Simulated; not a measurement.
# How fast states decay through Ag2S

Aim: the decay constants that govern tunnelling through Ag2S.

Main program and level: unnamed code; PBE DFT, plane waves, PAW files, in the first sound run; inputs show where later runs differ.

## Step 1: Set-up

The structure is triclinic, space group P1 (No. 1). The conventional cell has a = 4.241 Å, b = 4.264 Å, c = 7.680 Å, α = 89.15°, β = 89.60°, γ = 68.38°. Ag has 2 S at 2.44 Å nearest. Nearest to Ag lie 3 S at 2.51 to 2.77 Å. Nearest to Ag lie 3 S at 2.51 to 2.75 Å. Nearest to Ag lie 2 S at 2.42 to 2.43 Å. Nearest to S lie 5 Ag at 2.42 to 2.75 Å. Nearest to S lie 5 Ag at 2.43 to 2.77 Å. Farther neighbours and most contacts between anions are not listed.

Structure file:

```cif
data_structure
_symmetry_space_group_name_H-M 'P1'
_symmetry_Int_Tables_number 1
_cell_length_a 4.2415
_cell_length_b 4.2635
_cell_length_c 7.6796
_cell_angle_alpha 89.149
_cell_angle_beta 89.597
_cell_angle_gamma 68.381
_cell_volume 129.09
loop_
_atom_site_label
_atom_site_type_symbol
_atom_site_symmetry_multiplicity
_atom_site_Wyckoff_symbol
_atom_site_fract_x
_atom_site_fract_y
_atom_site_fract_z
_atom_site_occupancy
Ag1 Ag 1 a 0.76346 0.72059 0.73929 1
Ag2 Ag 1 a 0.36952 0.32135 0.97110 1
Ag3 Ag 1 a 0.15425 0.11919 0.50659 1
Ag4 Ag 1 a 0.75515 0.71447 0.23819 1
S1 S 1 a 0.54336 0.51098 0.49256 1
S2 S 1 a 0.97676 0.92592 0.98977 1
```

## Step 2: The bulk crystal and its band edges

The energy window and the wavevectors of the next steps follow from the band edges, so these are searched first, off the mesh as well.

The input, input.yaml:

```yaml
crystal:
  lattice:
    - [4.241457, 0.0, 0.0]
    - [1.570822, 3.963611, 0.0]
    - [0.054, 0.101361, 7.67879]
  atoms:
    - { symbol: Ag, position: [0.763461, 0.720585, 0.73929] }
    - { symbol: Ag, position: [0.369517, 0.321353, 0.971102] }
    - { symbol: Ag, position: [0.154253, 0.119195, 0.506593] }
    - { symbol: Ag, position: [0.755153, 0.714465, 0.238191] }
    - { symbol: S, position: [0.543361, 0.510981, 0.492555] }
    - { symbol: S, position: [0.976755, 0.92592, 0.989771] }
kpoints:
  mp_grid: { grid: [6, 6, 3] }
  band_path: { path: [VBM, CBM], npoints: 30 }
scf:
  occupations: { method: fixed }
hamiltonian:
  xc: pbe
output:
  eigenvalues: true
```

Run with:

```console
> dft run input.yaml --threads 2 --pin off --max-ram 4096MiB --backend cpu --events-out ev --progress --plain --runs-dir out
```

Numbers of over 12 decimals in the logs are rounded to 6 here.

The log of the run:

```text
Engine: dft, x86_64-unknown-linux-gnu
Pseudopotentials: kind: paw
Pseudopotential: Ag, paw, valence charge 19, recommended cutoff 420 eV (normal), Ag.paw
Pseudopotential: S, paw, valence charge 6, recommended cutoff 420 eV (normal), S.paw
Functional definition: PBE
  parameter kappa = 0.804
  parameter beta = 0.066725
  exchange = pbe_x(kappa = kappa, mu = beta*pi^2/3)
  correlation = pbe_c(beta = beta)
Crystal: 6 atoms, lattice volume = 129.092 Å³
Basis set: ecut = 420 eV, 2511 PW (Γ)
Bands: 53, of which v1, the nominal top of the filled ones, is band 44 counted from 1 (43 counted from 0)
Symmetry: 1 space group operations
Space group: P1 (ITA 1), of the structure as read, at distance tolerance 5.1e-5 Å
k-points: 56 of 108 (time reversal used)
Non-local potential: Ag, projectors of the file, l = 0: 3, l = 1: 2, l = 2: 2, l = 3: 1
Non-local potential: S, projectors of the file, l = 0: 2, l = 1: 2, l = 2: 2
PAW form: soft (Blöchl's): semilocal exchange-correlation on the pseudo side does not see the compensation charge
PAW one-centre angular grid: Ag, 590 points (default); XC on 64 Gauss nodes
PAW one-centre angular grid: S, 110 points (default); XC on 64 Gauss nodes
Initial density: superposition of atomic densities (neutral atoms: chi_scale 0, normalization atom), corrected by the library's trained network
Initial wavefunctions: pseudopotential atomic-orbital guess
Functional: x = pbe(κ = 0.804, μ = 0.219515), c = pbe(β = 0.066725)
SCF iter   1: F=—  HF=-32166.677831 eV  |F-HF|=—  |Δ(HF+E_count)|=         —  Δρ=2.01e-3  dr2=6.14e-3  ethr=1.77e-3  ⟨swp⟩=4.9  Hψ=9032  notcnv=0  defer=379
preconditioner: auto → Resta (q_TF=auto, 2.560 Å⁻¹)  ε∞=8.5  [insulator: Δε(μ)=1.317 eV  Ē_g=8.942 eV  n_scr=36 (ndim 8)  ℏωp=24.5 eV  f_vac=0.022  ε∞_Penn≈8.5]
SCF iter   2: F=—  HF=-32166.678741 eV  |F-HF|=—  |Δ(HF+E_count)|=   9.10e-4  Δρ=9.92e-4  dr2=1.34e-3  ethr=6.97e-6  ⟨swp⟩=2.0  Hψ=5094  notcnv=0  defer=392
SCF iter   3: F=—  HF=-32166.678773 eV  |F-HF|=—  |Δ(HF+E_count)|=   3.21e-5  Δρ=2.88e-4  dr2=1.43e-4  ethr=1.52e-6  ⟨swp⟩=2.0  Hψ=4491  notcnv=0  defer=392
SCF iter   4: F=—  HF=-32166.678782 eV  |F-HF|=—  |Δ(HF+E_count)|=   8.72e-6  Δρ=1.20e-4  dr2=2.61e-5  ethr=1.62e-7  ⟨swp⟩=2.2  Hψ=4161  notcnv=0  defer=172
SCF iter   5: F=—  HF=-32166.678799 eV  |F-HF|=—  |Δ(HF+E_count)|=   1.71e-5  Δρ=4.37e-5  dr2=3.10e-6  ethr=2.96e-8  ⟨swp⟩=2.1  Hψ=4864  notcnv=0  defer=153
SCF iter   6: F=—  HF=-32166.678799 eV  |F-HF|=—  |Δ(HF+E_count)|=   6.99e-7  Δρ=1.97e-5  dr2=5.63e-7  ethr=3.52e-9  ⟨swp⟩=2.0  Hψ=5063  notcnv=0  defer=153
SCF iter   7: F=—  HF=-32166.678800 eV  |F-HF|=—  |Δ(HF+E_count)|=   1.35e-7  Δρ=8.50e-6  dr2=1.03e-7  ethr=6.40e-10  ⟨swp⟩=2.0  Hψ=4279  notcnv=0  defer=153
SCF iter   8: F=-32166.678800 eV  HF=-32166.678800 eV  |F-HF|=2.63e-9  |Δ(HF+E_count)|=   2.27e-8  Δρ=1.80e-6  dr2=6.23e-9  ethr=1.14e-10  ⟨swp⟩=8.8  Hψ=9770  notcnv=0
SCF 1 converged in 8 iterations: F = -32166.678800 eV  dr2 = 6.23e-9
  greatest PAW one-centre occupation: 1.000 electrons in one spin orbital (limit 2), on the Ag atom at site 0 (counted from 0), in its partial waves of l = 0
NSCF: frozen V_eff on 112 k-points
NSCF: frozen V_eff on 112 k-points
[...]
SCF converged after 8 iterations
Free energy (F): -32166.678800 eV
Harris-Foulkes:  -32166.678800 eV  (|F-HF|=2.63e-9)
Internal energy: -32166.678800 eV  (E = F + TS)
E sigma→0 (E₀):  -32166.678800 eV
Fermi energy:    9.675303 eV
--- Per-component energies (eV) ---
  E_band       = -1389.759160
  E_kinetic    = 2321.096153
  E_local      = -12114.263766  (includes V_loc(G=0)·N_el)
  E_nonlocal   = 382.314552
  E_hartree    = 5396.322692
  E_xc         = -929.341680
  E_vxc        = -1108.447092  (∫ρ·V_xc dr)
  E_paw        = -16813.258602  (= ΣΔE_a)
  E_vpaw       = -1663.103741  (= ΣTr[D̂ρ^β])
  E_aug_tail   = 0.001261  (compensation charges beyond the density's cutoff)
  E_ewald      = -10409.549409
  E_smearing   = -0.000000  (= −TS)
  E_closure    = -0.000000  (closes the sum)
  Σ components = -32166.678800   (vs F -32166.678800, Δ=0.00e0)
--- Band table (eV; the first three rows and the last of 56) ---
  k-point 0: bands = [... 40 lower, 8.6382, 8.9131, 9.2781, 9.6326, 11.0073, 11.1470, 14.7273, 15.0038, ... 5 higher]
  k-point 1: bands = [... 40 lower, 8.9655, 9.3806, 9.4567, 9.4673, 11.3466, 11.3931, 14.0617, 14.4922, ... 5 higher]
  k-point 2: bands = [... 40 lower, 8.1549, 8.6511, 9.1381, 9.5322, 11.4995, 11.9803, 14.2700, 14.5851, ... 5 higher]
  k-point 55: bands = [... 40 lower, 8.0651, 8.1532, 8.7715, 8.8598, 11.6644, 12.1949, 13.0234, 13.8837, ... 5 higher]
```

The job ended after 2.3 min (2 threads of Intel Xeon Platinum 8488C (Sapphire Rapids), shared host; peak memory 0.64 GiB).

Reading the cycles: dr2 is the Hartree energy of the density residual (eV), the measure of convergence; HF is the Harris–Foulkes estimate of the energy, which meets the free energy F at convergence.

Numbers from this step:

- free energy: -32166.6788 eV
- Fermi energy: 9.675 eV
- gap on the k-mesh: 1.332 eV
- gap on path: 1.276 eV, by band count; negative where bands overlap
- direct gap on path: 1.341 eV
- edge places on path: 0, 0.8512 1/A along the path

Electronic bands along the path, in eV, zero at the Fermi level (highest filled level under fixed occupations); v1 is the highest filled band, c1 the lowest empty one:

```csv
point,v4,v3,v2,v1,c1,c2,c3,c4
VBM,-1.63,-1.02,-0.49,0.00,2.21,2.88,3.16,4.47
halfway,-1.40,-1.21,-0.65,-0.16,2.04,2.90,4.13,4.71
CBM,-1.07,-0.85,-0.38,-0.06,1.28,1.71,4.96,5.39
```

The searched edges give 1.28 eV, under the 1.33 eV of the mesh, which misses an edge.

## Step 3: Decaying states in the gap

This step: PBE DFT, plane waves, PAW files; complex bands by layer matching along the plane's normal.

The same crystal is laid in a cell whose first two vectors span the (001) plane (indices of the standard conventional cell, whose axes can be ordered otherwise than in the bulk input). At fixed energy and wavevector in the plane the solver finds all kz, real and complex. A few wavevectors are listed, (0, 0), (0.0547, 0.0547) and (0, -0.5) in units of the plane's reciprocal vectors; the slowest state needn't be among them.

The input, input.yaml:

```yaml
crystal:
  lattice:
    - [4.241457, 0.0, 0.0]
    - [1.570822, 3.963611, 0.0]
    - [-0.054, -0.101361, 7.67879]
  atoms:
    - { symbol: Ag, position: [0.236539, 0.279415, 0.73929] }
    - { symbol: Ag, position: [0.630483, 0.678647, 0.971102] }
    - { symbol: Ag, position: [0.845747, 0.880805, 0.506593] }
    - { symbol: Ag, position: [0.244847, 0.285535, 0.238191] }
    - { symbol: S, position: [0.456639, 0.489019, 0.492555] }
    - { symbol: S, position: [0.023245, 0.07408, 0.989771] }
kpoints:
  mp_grid: { grid: [6, 6, 3] }
scf:
  occupations: { method: fixed }
hamiltonian:
  xc: pbe
output:
  eigenvalues: true
  transmission:
    leads: [[0, 0]]
    kpoints: [[0.0, 0.0], [0.0547, 0.0547], [0.0, -0.5]]
    e_range: [-1.0, 2.28]
    de: 0.07
```

The log of the run:

```text
[...]
Crystal: 6 atoms, lattice volume = 129.092 Å³
Basis set: ecut = 420 eV, 2511 PW (Γ)
Bands: 53, of which v1, the nominal top of the filled ones, is band 44 counted from 1 (43 counted from 0)
Symmetry: 1 space group operations
[...]
k-points: 56 of 108 (time reversal used)
[...]
SCF iter   1: F=—  HF=-32166.677656 eV  |F-HF|=—  |Δ(HF+E_count)|=         —  Δρ=2.01e-3  dr2=6.13e-3  ethr=1.77e-3  ⟨swp⟩=4.8  Hψ=8963  notcnv=0  defer=379
[...]
SCF iter   8: F=-32166.678800 eV  HF=-32166.678800 eV  |F-HF|=2.83e-9  |Δ(HF+E_count)|=   1.85e-8  Δρ=1.80e-6  dr2=6.10e-9  ethr=1.14e-10  ⟨swp⟩=2.6  Hψ=6262  notcnv=0
SCF 1 converged in 8 iterations: F = -32166.678800 eV  dr2 = 6.10e-9
[...]
transmission: 10 of 30 steps passed
transmission: 20 of 30 steps passed
transmission: 30 of 30 steps passed
SCF converged after 8 iterations
Free energy (F): -32166.678800 eV
[...]
Internal energy: -32166.678800 eV  (E = F + TS)
E sigma→0 (E₀):  -32166.678800 eV
Fermi energy:    9.675302 eV
[...]
--- Band table (eV; the first three rows and the last of 56) ---
  k-point 0: bands = [... 40 lower, 8.6382, 8.9131, 9.2781, 9.6326, 11.0073, 11.1470, 14.7273, 15.0038, ... 5 higher]
  k-point 1: bands = [... 40 lower, 8.9655, 9.3806, 9.4567, 9.4673, 11.3466, 11.3931, 14.0617, 14.4922, ... 5 higher]
  k-point 2: bands = [... 40 lower, 8.1549, 8.6511, 9.1381, 9.5322, 11.4995, 11.9803, 14.2700, 14.5851, ... 5 higher]
  k-point 55: bands = [... 40 lower, 8.0651, 8.1532, 8.7715, 8.8598, 11.6644, 12.1949, 13.0234, 13.8837, ... 5 higher]
--- Transmission ---
  basis      : 145 plane waves across, 10 finite elements along
  points     : 3, as listed
  energies   : 47 from -1.000000 to 2.220000 eV about the Fermi level, 0.070000 eV apart; the leads are filled to 0.665999 eV, and channels, transmission and decay are at 0.680000 eV
  crystal 0  : S2Ag4, at the sites [0, 0], period 7.6788 Å: whole cells are its period
    offset         : up to 0.0000 Å between an atom of the period and one for which it stands
    channels       : 0.000000e0 a spin
    conductance    : none, the energies end too early or step too widely for 300 K: set another output.transmission.e_range or a lower de, or, where they end at an eighth of basis.ecutwfc, a higher one
    slowest decay  : 0.2113 /Å at (0.0000, -0.5000)
```

The job ended after 41 s (2 threads; peak memory 0.59 GiB; 53 s of CPU time).

Numbers from this step:

- level to which the leads are filled: 0.6660 eV from the Fermi level
- decay constant at the filling level, zone centre: 0.2737 Å⁻¹
- decay constant at the filling level, slowest listed point: 0.2113 Å⁻¹

K parallel (0, 0); values up to 1.5 1/Å, a degenerate pair printed once or twice; energies at which all values exceed this have no row. The Im kz of the slowest decaying states by energy, zero at the highest filled level on the SCF mesh:

```csv
energy (eV),decay 1 (Å⁻¹),decay 2 (Å⁻¹),decay 3 (Å⁻¹),decay 4 (Å⁻¹)
-1.00,0.112,0.344,0.451,0.951
-0.86,0.0775,0.326,0.432,0.967
-0.65,0.267,0.410,0.985,1.10
-0.51,0.0289,0.190,0.399,0.995
-0.37,0.0242,0.388,1.00,1.16
-0.16,0.105,0.372,1.01,1.21
-0.02,0.0953,0.162,0.360,1.02
0.12,0.213,0.252,0.347,1.02
0.26,0.246,0.332,0.340,1.03
0.47,0.277,0.306,0.437,1.03
0.61,0.285,0.290,0.489,1.04
0.75,0.261,0.298,0.536,1.04
0.96,0.216,0.301,0.599,1.04
1.10,0.174,0.297,0.638,1.05
1.24,0.113,0.285,0.675,1.03
1.38,0.256,0.710,1.01,1.05
1.59,0.412,0.762,0.975,1.06
1.73,0.457,0.796,0.952,1.06
1.87,0.0562,0.491,0.830,0.929
2.08,0.138,0.530,0.884,0.894
2.22,0.161,0.552,0.871,0.921
```

K parallel (0.0547, 0.0547); values up to 1.5 1/Å, a degenerate pair printed once or twice; energies at which all values exceed this have no row. The Im kz of the slowest decaying states by energy, zero at the highest filled level on the SCF mesh:

```csv
energy (eV),decay 1 (Å⁻¹),decay 2 (Å⁻¹),decay 3 (Å⁻¹),decay 4 (Å⁻¹)
-1.00,0.094,0.351,0.438,0.928
-0.86,0.0207,0.333,0.419,0.943
-0.65,0.274,0.398,0.962,0.985
-0.51,0.0418,0.200,0.387,0.973
-0.37,0.378,0.983,1.01,1.18
-0.16,0.0951,0.140,0.362,0.995
-0.02,0.133,0.193,0.204,0.350
0.12,0.241,0.243,0.267,0.337
0.26,0.271,0.272,0.322,0.350
0.47,0.295,0.300,0.303,0.444
0.61,0.274,0.313,0.317,0.495
0.75,0.248,0.323,0.326,0.542
0.96,0.199,0.331,0.332,0.604
1.10,0.152,0.332,0.332,0.643
1.24,0.0709,0.327,0.330,0.681
1.38,0.316,0.323,0.717,1.00
1.59,0.233,0.342,0.774,0.961
1.73,0.424,0.818,0.928,1.06
1.87,0.467,0.873,0.883,1.07
2.08,0.0994,0.104,0.512,0.883
2.22,0.139,0.141,0.536,0.889
```

K parallel (0.0547, 0.0547). Table of Re kz of states that move upwards by energy, zero at the highest filled level on the SCF mesh:

```csv
energy (eV),channel 1 (Å⁻¹),channel 2 (Å⁻¹),channel 3 (Å⁻¹)
-1.00,0.110,-,-
-0.86,0.205,-,-
-0.72,0.0990,0.284,-
-0.51,0.192,-,-
-0.37,-0.378,0.0915,0.269
-0.23,-0.258,0.342,-
-0.09,-0.0993,-,-
-0.02,-,-,-
0.05,-,-,-
0.26,-,-,-
0.40,-,-,-
0.54,-,-,-
0.68,-,-,-
0.82,-,-,-
0.96,-,-,-
1.17,-,-,-
1.31,0.0752,-,-
1.45,0.168,-,-
1.59,0.232,-,-
1.73,0.0864,0.291,-
1.94,-0.407,0.297,-
2.08,-,-,-
2.22,-,-,-
```

K parallel (0, -0.5); values up to 1.5 1/Å, a degenerate pair printed once or twice; energies at which all values exceed this have no row. Im kz of the slowest decaying states against energy, zero at the highest filled level on the SCF mesh:

```csv
energy (eV),decay 1 (Å⁻¹),decay 2 (Å⁻¹),decay 3 (Å⁻¹),decay 4 (Å⁻¹)
-1.00,0.187,0.224,0.761,0.950
-0.79,0.222,0.301,0.803,0.995
-0.51,0.116,0.245,0.317,0.861
-0.30,0.248,0.405,0.904,1.10
-0.09,0.237,0.439,0.947,1.10
-0.02,0.231,0.447,0.961,1.10
0.12,0.229,0.259,0.458,0.989
0.40,0.226,0.414,0.482,1.04
0.61,0.216,0.448,0.527,1.08
0.82,0.200,0.452,0.583,1.07
1.10,0.167,0.445,0.648,1.05
1.31,0.130,0.435,0.689,1.04
1.52,0.0563,0.422,0.725,1.02
1.73,0.0443,0.405,0.757,1.01
2.01,0.377,0.793,1.000,1.08
2.22,0.0196,0.351,0.817,0.991
```

At the listed wavevectors the last open channel is at -0.02 eV and the next at +1.31 eV on the grid. At +0.68 eV, the grid energy nearest the filling level (the middle of the gap on the SCF mesh), the slowest state at the listed wavevectors decays with κ = 0.211 Å⁻¹, its amplitude falling by e over 4.7 Å. Through 1 nm of this crystal that state's transmission falls by exp(−2 × 0.211 Å⁻¹ × 10 Å) = 0.015.

## Step 4: Decay over the two-dimensional zone

The listed points could miss the slowest state, so one energy near mid-gap is solved on a mesh of 12×12.

input.yaml, as its differences from that of step 3:

```diff
@@ -20,6 +20,2 @@
   eigenvalues: true
-  transmission:
-    leads: [[0, 0]]
-    kpoints: [[0.0, 0.0], [0.0547, 0.0547], [0.0, -0.5]]
-    e_range: [-1.0, 2.28]
-    de: 0.07
+  transmission: { leads: [[0, 0]], kmesh: [12, 12], e_range: [0.64, 0.65], de: 0.05 }
```

The log of the run:

```text
[...]
Crystal: 6 atoms, lattice volume = 129.092 Å³
Basis set: ecut = 420 eV, 2511 PW (Γ)
Bands: 53, of which v1, the nominal top of the filled ones, is band 44 counted from 1 (43 counted from 0)
Symmetry: 1 space group operations
[...]
k-points: 56 of 108 (time reversal used)
[...]
SCF iter   1: F=—  HF=-32166.677656 eV  |F-HF|=—  |Δ(HF+E_count)|=         —  Δρ=2.01e-3  dr2=6.13e-3  ethr=1.77e-3  ⟨swp⟩=4.8  Hψ=8963  notcnv=0  defer=379
[...]
SCF iter   8: F=-32166.678800 eV  HF=-32166.678800 eV  |F-HF|=2.83e-9  |Δ(HF+E_count)|=   1.85e-8  Δρ=1.80e-6  dr2=6.10e-9  ethr=1.14e-10  ⟨swp⟩=2.6  Hψ=6262  notcnv=0
SCF 1 converged in 8 iterations: F = -32166.678800 eV  dr2 = 6.10e-9
[...]
transmission: 80 of 740 steps passed
transmission: 160 of 740 steps passed
[...]
transmission: 740 of 740 steps passed
SCF converged after 8 iterations
Free energy (F): -32166.678800 eV
[...]
Internal energy: -32166.678800 eV  (E = F + TS)
E sigma→0 (E₀):  -32166.678800 eV
Fermi energy:    9.675302 eV
[...]
--- Band table (eV; the first three rows and the last of 56) ---
  k-point 0: bands = [... 40 lower, 8.6382, 8.9131, 9.2781, 9.6326, 11.0073, 11.1470, 14.7273, 15.0038, ... 5 higher]
  k-point 1: bands = [... 40 lower, 8.9655, 9.3806, 9.4567, 9.4673, 11.3466, 11.3931, 14.0617, 14.4922, ... 5 higher]
  k-point 2: bands = [... 40 lower, 8.1549, 8.6511, 9.1381, 9.5322, 11.4995, 11.9803, 14.2700, 14.5851, ... 5 higher]
  k-point 55: bands = [... 40 lower, 8.0651, 8.1532, 8.7715, 8.8598, 11.6644, 12.1949, 13.0234, 13.8837, ... 5 higher]
--- Transmission ---
  basis      : 145 plane waves across, 10 finite elements along
  points     : 74, standing for a mesh of 12 x 12
  energies   : 1 from 0.640000 to 0.640000 eV about the Fermi level; the leads are filled to 0.665999 eV, and channels, transmission and decay are at 0.640000 eV
  crystal 0  : S2Ag4, at the sites [0, 0], period 7.6788 Å: whole cells are its period
[...]
channels       : 0.000000e0 a spin
    conductance    : none, crystal 0 has no channel at the energies, or these end too early or step too widely for 300 K: set another output.transmission.e_range or a lower de, or, where they end at an eighth of basis.ecutwfc, a higher one
    slowest decay  : 0.2139 /Å at (0.5000, 0.0000)
```

Wall time 70 s (2 threads); peak memory 0.63 GiB.

This step gave:

```
least decay constant on the mesh : 0.2139 Å⁻¹
```

Slowest decay constant (1/Å; 0 where a channel is open) over k1 and k2. At 0.6400 eV from the Fermi level.

Ten even steps from '0' (0.214) to '9' (0.401):
```
787520036886
876422369548
654344674358
322468752497
102587525763
003685358630
136752578520
379425786422
685347644345
884596322467
768863002578
678631013687
```
Columns: k1 (b1) from -0.5 to 0.417; rows upwards: k2 (b2) from -0.5 to 0.417.

The least value on the mesh is 0.214 Å⁻¹ at +0.64 eV. At that energy the listed points give about 0.214 Å⁻¹ by interpolation, so the mesh holds no clearly slower state.

(Part 1 of 2 ends here.)

[Logs are printed without paths, hosts, clocks, repeated set-up lines and the standing remarks that a program may print on its own settings, such as how far it seeks lower states.]

[Hosts, paths, dates, database ids (printed as entryN), source tags and the programs' standing remarks are cut or masked in the printed files.]
